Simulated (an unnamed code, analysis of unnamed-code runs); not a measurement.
**V_H (site 1) in BeH2 (Ibam), charge +1**

Aim: the structure, spin and electronic states of V_H (site 1) in BeH2 (Ibam) with charge +1. The model is a cell of 72 host atoms with 1 H taken out.

Main program and level: unnamed code; plane-wave PAW DFT, PBEsol; relaxation and single points of a defect supercell at fixed charge in a uniform background.

## 1. Starting point

The cell holds 71 atoms: 24 Be and 47 H. Cell: a = 11.555 Å, b = 8.530 Å, c = 9.625 Å, α = 78.8°, β = 46.4°, γ = 54.8°. It derives from BeH2 (space group Ibam). Nearest the centre at fractional (0.751, 0.403, 0.338): Be12 at 1.43 Å, Be4 at 1.44 Å, H32 at 2.13 Å, H39 at 2.32 Å, H52 at 2.33 Å, H48 at 2.38 Å, H68 at 2.41 Å, H60 at 2.48 Å. The cell carries charge +1.

Known beforehand: the electronic dielectric constant, (3.63, 3.74, 3.59), and the static one, (4.37, 5.16, 5.26), from a response run on this crystal (DFPT, PBEsol) at that run's own cell.

The cell's shortest repeat is 8.0 Å.

## 2. Relaxation, PBEsol

Each atom starts 0.03 Å or so off its site in a random direction. Forces are taken at the zone centre alone. The cell holds 1 electron fewer than the neutral one, with a uniform background that keeps it neutral on the whole.

Contents of qp1.relax_smeared/input.yaml:

```yaml
crystal:
  lattice:
    - [0.0, 8.75735955, 7.53777216]
    - [3.99332615, 0.0, 7.53777216]
    - [3.99332615, 8.75735955, 0.0]
  atoms:
    - { symbol: Be, position: [0.125, 0.625, 0.375] }
    - { symbol: Be, position: [0.375, 0.875, 0.625] }
    - { symbol: Be, position: [0.625, 0.125, 0.875] }
    - { symbol: Be, position: [0.875, 0.375, 0.125] }
    - { symbol: Be, position: [0.125, 0.625, 0.875] }
    - { symbol: Be, position: [0.375, 0.875, 0.125] }
    - { symbol: Be, position: [0.625, 0.125, 0.375] }
    - { symbol: Be, position: [0.875, 0.375, 0.625] }
    - { symbol: Be, position: [0.02468412, 0.47531588, 0.64340939] }
    - { symbol: Be, position: [0.27468412, 0.72531588, 0.89340939] }
    - { symbol: Be, position: [0.52468412, 0.97531588, 0.14340939] }
    - { symbol: Be, position: [0.77468412, 0.22531588, 0.39340939] }
    - { symbol: Be, position: [0.14340939, 0.35659061, 0.02468412] }
    - { symbol: Be, position: [0.39340939, 0.60659061, 0.27468412] }
    - { symbol: Be, position: [0.64340939, 0.85659061, 0.52468412] }
    - { symbol: Be, position: [0.89340939, 0.10659061, 0.77468412] }
    - { symbol: Be, position: [0.10659061, 0.89340939, 0.22531588] }
    - { symbol: Be, position: [0.35659061, 0.14340939, 0.47531588] }
    - { symbol: Be, position: [0.60659061, 0.39340939, 0.72531588] }
    - { symbol: Be, position: [0.85659061, 0.64340939, 0.97531588] }
    - { symbol: Be, position: [0.22531588, 0.77468412, 0.60659061] }
    - { symbol: Be, position: [0.47531588, 0.02468412, 0.85659061] }
    - { symbol: Be, position: [0.72531588, 0.27468412, 0.10659061] }
    - { symbol: Be, position: [0.97531588, 0.52468412, 0.35659061] }
    - { symbol: H, position: [0.16190418, 0.99209117, 0.24854513] }
    - { symbol: H, position: [0.41190418, 0.24209117, 0.49854513] }
    - { symbol: H, position: [0.66190418, 0.49209117, 0.74854513] }
    - { symbol: H, position: [0.91190418, 0.74209117, 0.99854513] }
    - { symbol: H, position: [0.00790883, 0.83809582, 0.40254049] }
    - { symbol: H, position: [0.25790883, 0.08809582, 0.65254049] }
    - { symbol: H, position: [0.50790883, 0.33809582, 0.90254049] }
    - { symbol: H, position: [0.75790883, 0.58809582, 0.15254049] }
    - { symbol: H, position: [0.24854513, 0.59745951, 0.66190418] }
    - { symbol: H, position: [0.49854513, 0.84745951, 0.91190418] }
    - { symbol: H, position: [0.74854513, 0.09745951, 0.16190418] }
    - { symbol: H, position: [0.99854513, 0.34745951, 0.41190418] }
    - { symbol: H, position: [0.09745951, 0.74854513, 0.99209117] }
    - { symbol: H, position: [0.34745951, 0.99854513, 0.24209117] }
    - { symbol: H, position: [0.59745951, 0.24854513, 0.49209117] }
    - { symbol: H, position: [0.84745951, 0.49854513, 0.74209117] }
    - { symbol: H, position: [0.21958051, 0.78041949, 0.46069034] }
    - { symbol: H, position: [0.46958051, 0.03041949, 0.71069034] }
    - { symbol: H, position: [0.71958051, 0.28041949, 0.96069034] }
    - { symbol: H, position: [0.96958051, 0.53041949, 0.21069034] }
    - { symbol: H, position: [0.21069034, 0.28930966, 0.46958051] }
    - { symbol: H, position: [0.46069034, 0.53930966, 0.71958051] }
    - { symbol: H, position: [0.71069034, 0.78930966, 0.96958051] }
    - { symbol: H, position: [0.96069034, 0.03930966, 0.21958051] }
    - { symbol: H, position: [0.03041949, 0.46958051, 0.78930966] }
    - { symbol: H, position: [0.28041949, 0.71958051, 0.03930966] }
    - { symbol: H, position: [0.53041949, 0.96958051, 0.28930966] }
    - { symbol: H, position: [0.78041949, 0.21958051, 0.53930966] }
    - { symbol: H, position: [0.03930966, 0.96069034, 0.78041949] }
    - { symbol: H, position: [0.28930966, 0.21069034, 0.03041949] }
    - { symbol: H, position: [0.53930966, 0.46069034, 0.28041949] }
    - { symbol: H, position: [0.78930966, 0.71069034, 0.53041949] }
    - { symbol: H, position: [0.15254049, 0.50145487, 0.25790883] }
    - { symbol: H, position: [0.40254049, 0.75145487, 0.50790883] }
    - { symbol: H, position: [0.65254049, 0.00145487, 0.75790883] }
    - { symbol: H, position: [0.90254049, 0.25145487, 0.00790883] }
    - { symbol: H, position: [0.00145487, 0.65254049, 0.58809582] }
    - { symbol: H, position: [0.25145487, 0.90254049, 0.83809582] }
    - { symbol: H, position: [0.50145487, 0.15254049, 0.08809582] }
    - { symbol: H, position: [0.24209117, 0.41190418, 0.84745951] }
    - { symbol: H, position: [0.49209117, 0.66190418, 0.09745951] }
    - { symbol: H, position: [0.74209117, 0.91190418, 0.34745951] }
    - { symbol: H, position: [0.99209117, 0.16190418, 0.59745951] }
    - { symbol: H, position: [0.08809582, 0.25790883, 0.00145487] }
    - { symbol: H, position: [0.33809582, 0.50790883, 0.25145487] }
    - { symbol: H, position: [0.58809582, 0.75790883, 0.50145487] }
    - { symbol: H, position: [0.83809582, 0.00790883, 0.75145487] }
  host:
    repeats: [1, 1, 1]
    atoms:
      - { symbol: Be, position: [0.125, 0.625, 0.375] }
      - { symbol: Be, position: [0.375, 0.875, 0.625] }
      # ... 70 more atoms of the perfect host
total_charge: 1
basis:
  ecutwfc: 420
  xc_grid: 2
hamiltonian:
  xc: pbesol
kpoints:
  mp_grid: { grid: [1, 1, 1] }
scf:
  occupations: { method: fermi_dirac, width: 0.01 }
  max_iter: 100
output:
  forces: true
  charged_corrections:
    epsilon: [3.63, 3.74, 3.59]
    static_epsilon: [4.37, 5.16, 5.26]
    defect_position: [0.751455, 0.40254, 0.338096]
relax:
  f_tol: 0.01
  max_steps: 80
  random_displacement: { amplitude: 0.03, seed: 4188 }
checkpoint:
  write: "../qp1.relax_smeared.run"
  compress: false
  write_wavefunctions: true
  write_every: 100000
```

The run is started by

```console
$ dft run input.yaml --threads 4 --pin off --max-ram 7536MiB --backend cpu --events-out ev --progress --plain --runs-dir out
```

Numbers of over 12 decimals in the logs are rounded to 6 here.

The log of the run:

```text
[... repeated set-up lines and file paths are left out, and long positions are rounded to six places ...]
Engine: dft, x86_64-unknown-linux-gnu
Pseudopotentials: kind: paw
Pseudopotential: Be, paw, valence charge 2, recommended cutoff 420 eV (normal), Be.paw
Pseudopotential: H, paw, valence charge 1, recommended cutoff 420 eV (normal), H.paw
Functional definition: PBEsol
  exchange = pbesol_x
  correlation = pbesol_c
Crystal: 71 atoms, lattice volume = 527.207 Å³
Basis set: ecut = 420 eV, 10305 PW (Γ), exchange–correlation on 160×120×144 points (8 copies of the dense FFT grid, shifted against one another)
Bands: 118, of which v1, the nominal top of the filled ones, is band 47 counted from 1 (46 counted from 0)
Symmetry: 1 space group operations
k-points: 1
Non-local potential: Be, projectors of the file, l = 0: 2, l = 1: 2, l = 2: 1
Non-local potential: H, projectors of the file, l = 0: 2, l = 1: 1
PAW form: soft (Blöchl's): semilocal exchange-correlation on the pseudo side does not see the compensation charge
PAW frozen core: Be, regenerated for the run's functional, and the local potential with it (the file was generated under x = pbe(κ = 0.804, μ = 0.219515), c = pbe(β = 0.066725))
PAW one-centre angular grid: Be, 110 points (default); XC on 64 Gauss nodes
PAW one-centre angular grid: H, 110 points (default); XC on 64 Gauss nodes
Initial density: superposition of atomic densities (neutral atoms scaled as one to the charged cell's electrons: chi_scale 0, normalization atom), corrected by the library's trained network
Initial wavefunctions: pseudopotential atomic-orbital guess
Functional: x = pbesol(κ = 0.804, μ = 0.123457), c = pbesol(β = 0.046)
SCF iter   1: F=—  HF=-2904.351281 eV  |F-HF|=—  |Δ(HF+E_count)|=         —  Δρ=8.88e-3  dr2=1.04e0  ethr=1.77e-3  ⟨swp⟩=7.0  Hψ=708  notcnv=0  defer=28
preconditioner: auto → Resta (q_TF=auto, 2.047 Å⁻¹)  ε∞=2.7  [insulator: Δε(μ)=2.296 eV  Ē_g=11.886 eV  σ=0.010 eV  W_gap=1.00  n_scr=78 (ndim 8)  ℏωp=15.7 eV  f_vac=0.000  D(μ)=0.00/eV (n_scr^D=0)  ε∞_Penn≈2.7]
SCF iter   2: F=—  HF=-2904.090105 eV  |F-HF|=—  |Δ(HF+E_count)|=   2.61e-1  Δρ=4.87e-3  dr2=2.10e-1  ethr=1.11e-3  ⟨swp⟩=2.0  Hψ=137  notcnv=0  defer=45
SCF iter   3: F=—  HF=-2904.044857 eV  |F-HF|=—  |Δ(HF+E_count)|=   4.52e-2  Δρ=9.68e-4  dr2=6.56e-3  ethr=2.23e-4  ⟨swp⟩=2.0  Hψ=86  notcnv=0  defer=67
SCF iter   4: F=—  HF=-2904.046155 eV  |F-HF|=—  |Δ(HF+E_count)|=   1.30e-3  Δρ=1.61e-4  dr2=2.05e-4  ethr=6.98e-6  ⟨swp⟩=2.0  Hψ=100  notcnv=0  defer=67
SCF iter   5: F=—  HF=-2904.046427 eV  |F-HF|=—  |Δ(HF+E_count)|=   2.72e-4  Δρ=3.26e-5  dr2=8.16e-6  ethr=2.19e-7  ⟨swp⟩=2.0  Hψ=166  notcnv=0  defer=67
SCF iter   6: F=-2904.046437 eV  HF=-2904.046437 eV  |F-HF|=2.65e-7  |Δ(HF+E_count)|=   1.00e-5  Δρ=7.45e-6  dr2=4.37e-7  ethr=2.66e-9  ⟨swp⟩=4.0  Hψ=250  notcnv=0
SCF 1 converged in 6 iterations: F = -2904.046437 eV  dr2 = 4.37e-7
  greatest PAW one-centre occupation: 0.377 electrons in one spin orbital (limit 2), on the Be atom at site 2 (counted from 0), in its partial waves of l = 0
relax step   1: F+E_penalty+E_count = -2904.04643682 eV  Δ(F+E_penalty+E_count) = +0.000e0 eV  max|allowed force component| = 2.270e0 eV/Å  Δτ_max = 0.0000 Å  (6 SCF iters, dr2 threshold 2.50e-6 eV, accepted)
[... the SCF cycles and remarks between the steps are left out from here to the last step ...]
relax step   2: F+E_penalty+E_count = -2905.09493829 eV  Δ(F+E_penalty+E_count) = -1.049e0 eV  max|allowed force component| = 1.243e0 eV/Å  Δτ_max = 0.1948 Å  (5 SCF iters, dr2 threshold 1.00e-4 eV, accepted)
relax step   3: F+E_penalty+E_count = -2905.67862382 eV  Δ(F+E_penalty+E_count) = -5.837e-1 eV  max|allowed force component| = 6.417e-1 eV/Å  Δτ_max = 0.1949 Å  (6 SCF iters, dr2 threshold 9.65e-5 eV, accepted)
relax step   4: F+E_penalty+E_count = -2905.97622439 eV  Δ(F+E_penalty+E_count) = -2.976e-1 eV  max|allowed force component| = 4.569e-1 eV/Å  Δτ_max = 0.2000 Å  (6 SCF iters, dr2 threshold 1.00e-4 eV, accepted)
relax step   5: F+E_penalty+E_count = -2906.12908556 eV  Δ(F+E_penalty+E_count) = -1.529e-1 eV  max|allowed force component| = 1.904e-1 eV/Å  Δτ_max = 0.1932 Å  (6 SCF iters, dr2 threshold 5.57e-5 eV, accepted)
relax step   6: F+E_penalty+E_count = -2906.15755473 eV  Δ(F+E_penalty+E_count) = -2.847e-2 eV  max|allowed force component| = 8.084e-2 eV/Å  Δτ_max = 0.0929 Å  (5 SCF iters, dr2 threshold 6.29e-6 eV, accepted)
relax step   7: F+E_penalty+E_count = -2906.13996919 eV  Δ(F+E_penalty+E_count) = +1.759e-2 eV  max|allowed force component| = 2.790e-1 eV/Å  Δτ_max = 0.2000 Å  (6 SCF iters, dr2 threshold 1.13e-6 eV, rejected (line search))
relax step   8: F+E_penalty+E_count = -2906.18035473 eV  Δ(F+E_penalty+E_count) = -2.280e-2 eV  max|allowed force component| = 4.314e-2 eV/Å  Δτ_max = 0.0978 Å  (6 SCF iters, accepted)
relax step   9: F+E_penalty+E_count = -2906.18967736 eV  Δ(F+E_penalty+E_count) = -9.323e-3 eV  max|allowed force component| = 7.543e-2 eV/Å  Δτ_max = 0.0985 Å  (6 SCF iters, dr2 threshold 3.36e-7 eV, accepted)
relax step  10: F+E_penalty+E_count = -2906.19592084 eV  Δ(F+E_penalty+E_count) = -6.243e-3 eV  max|allowed force component| = 7.274e-2 eV/Å  Δτ_max = 0.0541 Å  (5 SCF iters, dr2 threshold 1.62e-6 eV, accepted)
relax step  11: F+E_penalty+E_count = -2906.19962047 eV  Δ(F+E_penalty+E_count) = -3.700e-3 eV  max|allowed force component| = 2.538e-2 eV/Å  Δτ_max = 0.0462 Å  (5 SCF iters, dr2 threshold 4.92e-6 eV, accepted)
relax step  12: F+E_penalty+E_count = -2906.20027210 eV  Δ(F+E_penalty+E_count) = -6.516e-4 eV  max|allowed force component| = 1.206e-2 eV/Å  Δτ_max = 0.0257 Å  (5 SCF iters, accepted)
SCF iter   1: F=—  HF=-2906.201518 eV  |F-HF|=—  |Δ(HF+E_count)|=         —  Δρ=1.05e-3  dr2=3.71e-3  ethr=3.75e-5  ⟨swp⟩=5.0  Hψ=334  notcnv=0  defer=63
SCF iter   2: F=—  HF=-2906.200790 eV  |F-HF|=—  |Δ(HF+E_count)|=   7.28e-4  Δρ=5.38e-4  dr2=9.69e-4  ethr=3.95e-6  ⟨swp⟩=1.0  Hψ=136  notcnv=0  defer=66
SCF iter   3: F=—  HF=-2906.200524 eV  |F-HF|=—  |Δ(HF+E_count)|=   2.66e-4  Δρ=1.61e-5  dr2=1.48e-6  ethr=1.03e-6  ⟨swp⟩=2.0  Hψ=99  notcnv=0  defer=66
SCF iter   4: F=—  HF=-2906.200586 eV  |F-HF|=—  |Δ(HF+E_count)|=   6.25e-5  Δρ=4.61e-6  dr2=1.12e-7  ethr=1.06e-10  ⟨swp⟩=4.0  Hψ=263  notcnv=0
SCF iter   5: F=-2906.200586 eV  HF=-2906.200586 eV  |F-HF|=7.39e-9  |Δ(HF+E_count)|=   1.08e-7  Δρ=7.15e-7  dr2=4.34e-9  ethr=1.06e-10  ⟨swp⟩=4.0  Hψ=217  notcnv=0
SCF 13 converged in 5 iterations: F = -2906.200586 eV  dr2 = 4.34e-9
relax step  13: F+E_penalty+E_count = -2906.20058642 eV  Δ(F+E_penalty+E_count) = -3.143e-4 eV  max|allowed force component| = 7.973e-3 eV/Å  Δτ_max = 0.0207 Å  (5 SCF iters, accepted)
NSCF: frozen V_eff on 1 k-points
the band table was solved once a step of the walk had ended and its energy, with any forces and stress, was formed, with the checks that follow a solve (659 applications of the Hamiltonian). They found nothing against the state; [...]
SCF converged after 5 iterations
Free energy (F): -2906.200586 eV
Harris-Foulkes:  -2906.200586 eV  (|F-HF|=7.39e-9)
Internal energy: -2906.200586 eV  (E = F + TS)
E sigma→0 (E₀):  -2906.200586 eV
Fermi energy:    1.339320 eV
--- Per-component energies (eV) ---
  E_band       = -332.073174
  E_kinetic    = 1115.741180
  E_local      = -1053.994419  (includes V_loc(G=0)·N_el)
  E_nonlocal   = 182.790793
  E_hartree    = 250.432360
  E_xc         = -866.087456
  E_vxc        = -1013.856238  (∫ρ·V_xc dr)
  E_paw        = -1397.712406  (= ΣΔE_a)
  E_vpaw       = -63.559030  (= ΣTr[D̂ρ^β])
  E_aug_tail   = -0.060533  (compensation charges beyond the density's cutoff)
  E_ewald      = -1137.538858
  E_core_change = 0.228752  (= ΣΔE_core)
  E_smearing   = -0.000000  (= −TS)
  E_closure    = -0.000000  (closes the sum)
  E_deformation_potential = 9.030537  (in the stress; not in F)
  Σ components = -2906.200586   (vs F -2906.200586, Δ=0.00e0)
--- Forces (eV/Å), atoms counted from 1 ---
  atom   1  Be     0.00298371    -0.00027424     0.00244602
  atom   2  Be     0.00039531     0.00066155    -0.00013084
  [... 1 atom left out ...]
  atom   4  Be    -0.00569587    -0.00112031    -0.00326744
  [... 7 atoms left out ...]
  atom  12  Be    -0.00318680    -0.00300714    -0.00121539
  [... 19 atoms left out ...]
  atom  32  H      0.00155354    -0.00004389     0.00044984
  [... 6 atoms left out ...]
  atom  39  H      0.00171511    -0.00238195     0.00211014
  [... 6 atoms left out ...]
  atom  46  H      0.00140071    -0.00091666     0.00129417
  [... 1 atom left out ...]
  atom  48  H     -0.00186936     0.00251797     0.00688184
  [... 3 atoms left out ...]
  atom  52  H     -0.00525050    -0.00101329    -0.00043113
  [... 7 atoms left out ...]
  atom  60  H      0.00198907     0.00057295    -0.00142077
  [... 7 atoms left out ...]
  atom  68  H      0.00163561     0.00134489    -0.00109064
  [... 1 atom left out ...]
  atom  70  H     -0.00002244     0.00232089     0.00259731
  [... 1 atom left out ...]
  max |Σ_I F_I| component: 1.29e-5 eV/Å
--- Charged-cell corrections in eV (Makov–Payne, q = +1.000 e, ε = [4.370, 5.160, 5.260]) ---
  F (periodic)     = -2906.200586  (uncorrected; the corrections below are reported, never added to it)
  E_corr1          = +0.519439  (monopole, q²α_M/2ε̄L, of the cell on which ε is isotropic)
  F Makov-Payne    = -2905.681147  (F + E_corr1; no measured alignment; for a localised charge, not one spread in a band: unchecked)
  no potential alignment in this run, which stands beside a crystal: run the host's input off dft write-host-input, and read the two finished runs by dft place-levels (neither reads a slab, a wire or a sheet, whose cell leaves a vacuum)
--- Band table (eV) ---
  k-point 0: bands = ["-8.1732", "-7.0254", "-6.6153", "-6.4733", [... 110 left out ...] "12.1421", "12.2339", "12.3871", "12.5084"]
--- Relaxed structure (13 steps of the walk, 12 accepted, 0 SCFs on fresh bases) ---
  F+E_penalty+E_count = -2906.20058642 eV   max|allowed force component| = 7.973e-3 eV/Å
  atoms:
    - { symbol: Be, position: [0.104531, 0.642247, 0.387836] }
    - { symbol: Be, position: [0.378744, 0.869709, 0.618578] }
    [... 1 atom left out ...]
    - { symbol: Be, position: [0.926192, 0.389104, 0.011101] }
    [... 7 atoms left out ...]
    - { symbol: Be, position: [0.807408, 0.111468, 0.431535] }
    [... 19 atoms left out ...]
    - { symbol: H, position: [0.759232, 0.595781, 0.148282] }
    [... 6 atoms left out ...]
    - { symbol: H, position: [0.615572, 0.214179, 0.505296] }
    [... 6 atoms left out ...]
    - { symbol: H, position: [0.473306, 0.533809, 0.705756] }
    [... 1 atom left out ...]
    - { symbol: H, position: [0.970904, 0.060709, 0.215094] }
    [... 3 atoms left out ...]
    - { symbol: H, position: [0.798909, 0.223019, 0.532993] }
    [... 7 atoms left out ...]
    - { symbol: H, position: [0.893655, 0.261704, -0.004855] }
    [... 7 atoms left out ...]
    - { symbol: H, position: [0.082369, 0.262077, 0.002507] }
    [... 1 atom left out ...]
    - { symbol: H, position: [0.592440, 0.752127, 0.490389] }
    [... 1 atom left out ...]
```

Run time: 34 s. Hardware: 4 threads of Intel Xeon Platinum 8375C at 2.90GHz (Ice Lake), shared host; peak memory 0.65 GiB.

Relaxation path:

| step | energy less that of the first step (eV) | largest force component (eV/Å) |
| --- | --- | --- |
| 1 | 0.0000 | 2.2696 |
| 2 | -1.0485 | 1.2427 |
| 3 | -1.6322 | 0.6417 |
| 4 | -1.9298 | 0.4569 |
| 5 | -2.0826 | 0.1904 |
| 6 | -2.1111 | 0.0808 |
| 7 | -2.0935 | 0.2790 |
| 8 | -2.1339 | 0.0431 |
| 9 | -2.1432 | 0.0754 |
| 10 | -2.1495 | 0.0727 |
| 11 | -2.1532 | 0.0254 |
| 12 | -2.1538 | 0.0121 |
| 13 | -2.1541 | 0.0080 |

Relaxation step 7 was tried and not accepted.

The atoms that moved most (Å, from the sites as typed, ahead of the random displacement, the mean shift of all atoms taken out):

| atom | dx | dy | dz | length |
| --- | --- | --- | --- | --- |
| Be12 | -0.301 | 0.619 | -0.612 | 0.921 |
| Be4 | -0.397 | -0.550 | 0.492 | 0.838 |
| H29 | 0.095 | -0.302 | 0.014 | 0.317 |
| H39 | -0.083 | 0.273 | -0.123 | 0.311 |
| H69 | 0.142 | -0.227 | 0.124 | 0.295 |
| H48 | 0.069 | 0.049 | 0.238 | 0.252 |
| H35 | 0.037 | 0.189 | 0.121 | 0.227 |
| Be20 | 0.182 | -0.037 | 0.126 | 0.225 |

The largest force component ends at 0.0080 eV/Å, within the tolerance of 0.01 eV/Å. The energy fell by 2.15 eV, counted from the randomly displaced start.

The atoms nearest to the centre after the run:

| atom | distance (Å) |
| --- | --- |
| H32 | 2.199 |
| H48 | 2.238 |
| Be4 | 2.259 |
| Be12 | 2.340 |
| H52 | 2.345 |
| H68 | 2.383 |
| H46 | 2.410 |
| H39 | 2.461 |
| H70 | 2.467 |

(Part 1 of 2 ends here.)

[Logs are printed without paths, hosts, clocks, repeated set-up lines and the standing remarks that a program may print on its own settings, such as how far it seeks lower states.]

[Hosts, paths, dates, database ids (printed as entryN), source tags and the programs' standing remarks are cut or masked in the printed files.]

[A defect's name tells the site on which it was built; relaxed atoms can leave that site.]

[For some hosts the program warned that the k-mesh of the response run may be too coarse for force constants and the static dielectric constant; such warnings are not shown here.]
